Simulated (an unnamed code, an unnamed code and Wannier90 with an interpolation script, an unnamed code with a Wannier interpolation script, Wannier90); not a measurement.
Planning a run of the unnamed code on CaF2 (Fluorite). The input:

```yaml
crystal:
  lattice:
    - [0.0, 2.75831, 2.75831]
    - [2.75831, 0.0, 2.75831]
    - [2.75831, 2.75831, 0.0]
  atoms:
    - { symbol: Ca, position: [0.0, 0.0, 0.0] }
    - { symbol: F, position: [0.25, 0.25, 0.25] }
    - { symbol: F, position: [0.75, 0.75, 0.75] }
kpoints:
  mp_grid: { grid: [6, 6, 6] }
hamiltonian:
  xc: lda
scf:
  occupations: { method: fixed }
gw:
  n_empty_bands: 192
  ecut_chi: 160.0
  qp_bands: [v6, c1]
  screening: { model: contour_deformation }
```

```sh
dft run input.yaml --threads 14 --pin off --max-ram 73728MiB --backend cpu --events-out ev --progress --plain --runs-dir out
```

Estimate wall time and host memory on 14 threads of Arm Neoverse V2, shared host.

It took 37 s; on shared hardware allow 18 s to 73 s. Peak host memory was 1.1 GiB. The sizes that set the cost: 869 plane waves a state, 16 irreducible k points, 204 bands summed, 181 plane waves in the screening and 6 SCF cycles.

The screening grows as filled bands × empty bands × pairs of k points, times the square of the screening basis for the matrix.

[Paths, hosts, dates, memory and timing lines, banners, echoed tables and standing remarks are left out of the program output.]

[Logs are printed without paths, hosts, clocks, repeated set-up lines and the standing remarks that a program may print on its own settings, such as how far it seeks lower states.]

[Runs of the session that timed out or met a known fault of the program may be left out.]

[Hosts, paths, dates, database ids (printed as entryN), source tags and the programs' standing remarks are cut or masked in the printed files.]
